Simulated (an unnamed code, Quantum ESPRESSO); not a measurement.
# CdF2: vibrational entropy S against temperature, fitted and tested on a withheld row

System: CdF2, 1 Cd and 2 F in the cell, space group Fm-3m. Cell as run: a = 3.753, b = 3.753, c = 3.753 Å, angles 60.0, 60.0, 60.0°, 3 atoms.

Method: DFT LDA, scalar-relativistic, plane waves, GBRV ultrasoft pseudopotentials (Quantum ESPRESSO 7.5). Settings shared by all rows: cutoff 45 Ry, 8×8×8 k-mesh, fixed occupations, 4×4×4 q-mesh, acoustic sum rule “simple”, DOS mesh 15×15×15. QE GBRV and the unnamed code, PAW differ by 4.0 cm⁻¹ in the root mean square and by 9.0 cm⁻¹ at most, 2.2 % of the highest mode compared (acoustic modes at Γ left out; ph.x's values are those before the sum rule); the two use different potentials, and the cell was not relaxed for the second set. These are harmonic frequencies at zero temperature: anharmonic shifts and linewidths and thermal expansion are left out.

Harmonic thermodynamic functions per atom, summed over the density of states scaled to three modes an atom; melting is ignored.

The table, with one value held back:

| temperature (K) | vibrational entropy S (J/mol-atom/K) |
| --- | --- |
| 0 | 0.00 |
| 50 | 1.98 |
| 100 | 7.37 |
| 200 | 18.32 |
| 300 | ? |
| 400 | 33.37 |
| 500 | 38.64 |
| 600 | 43.02 |
| 700 | 46.76 |
| 800 | 50.03 |
| 900 | 52.92 |
| 1000 | 55.52 |

Fit the rows given and predict the vibrational entropy S at temperature = 300 K.

**Law.** At high temperature the harmonic entropy is S = 3R [ln(T/θ₀) + 1] + b/T², with kθ₀ the geometric mean of ħω, so S − 3R ln T is a straight line in 1/T² (3R = 24.943 J/(mol K), T in K). Only rows from 300 K up are used. In symbols, S − 3R ln T = c0 + c1 (10⁴/T²), with vibrational entropy S in J/mol-atom/K.

**Fit.** Least squares on 7 rows: the means are 0.026951 for 10⁴/T² and -116.555 for S − 3R ln T; the sums about the means are Sxx = 0.00210642 and Sxy = 0.0284543. So c1 = Sxy/Sxx = 13.5083 and c0 = -116.555 − c1 × 0.026951 = -116.919.

| temperature (K) | 10⁴/T² | S − 3R ln T | computed | fit | computed − fit |
| --- | --- | --- | --- | --- | --- |
| 400 | 0.0625 | -116.0775 | 33.37 | 33.373 | -0.003 |
| 500 | 0.04 | -116.3735 | 38.64 | 38.635 | 0.005 |
| 600 | 0.027778 | -116.5412 | 43.02 | 43.017 | 0.003 |
| 700 | 0.020408 | -116.6462 | 46.76 | 46.763 | -0.003 |
| 800 | 0.015625 | -116.7069 | 50.03 | 50.029 | 0.001 |
| 900 | 0.012346 | -116.7549 | 52.92 | 52.923 | -0.003 |
| 1000 | 0.01 | -116.7829 | 55.52 | 55.519 | 0.001 |

The intercept is 3R (1 − ln θ₀), so θ₀ = exp(1 − c0/3R) = 295 K, or 205 cm⁻¹.

**Prediction.** At temperature = 300 K, 10⁴/T² = 0.11111, the fit gives S − 3R ln T = -115.4181, so the law predicts 26.854 J/mol-atom/K. The computed value is 26.81 J/mol-atom/K, 0.044 below the prediction (0.2 % of it). The row lies beyond the fitted rows, so this is an extrapolation.

So the prediction fails: the law follows the fitted rows but not this one.

Measured cost of this study's runs, whether or not they are used above (LDA, CdF2, 3 atoms, k-mesh 8×8×8, cutoff 45 Ry), on shared hosts:

| program | run | q-mesh | hardware | wall time |
| --- | --- | --- | --- | --- |
| Quantum ESPRESSO's pw.x | SCF | – | 4 MPI ranks of Intel Xeon Platinum 8559C (Emerald Rapids) | 5.4 s |
| Quantum ESPRESSO's ph.x | phonons by linear response | 4×4×4 | 4 MPI ranks of Intel Xeon Platinum 8559C (Emerald Rapids) | 47 min |
| Quantum ESPRESSO's matdyn.x | phonon density of states | 4×4×4 | 1 thread of Intel Xeon Platinum 8559C (Emerald Rapids) | 15 s |

Each time is that of one step. Some steps read the files of earlier runs, which need not all be listed here.

[Hosts, paths, dates, database ids (printed as entryN), source tags and the programs' standing remarks are cut or masked in the printed files.]
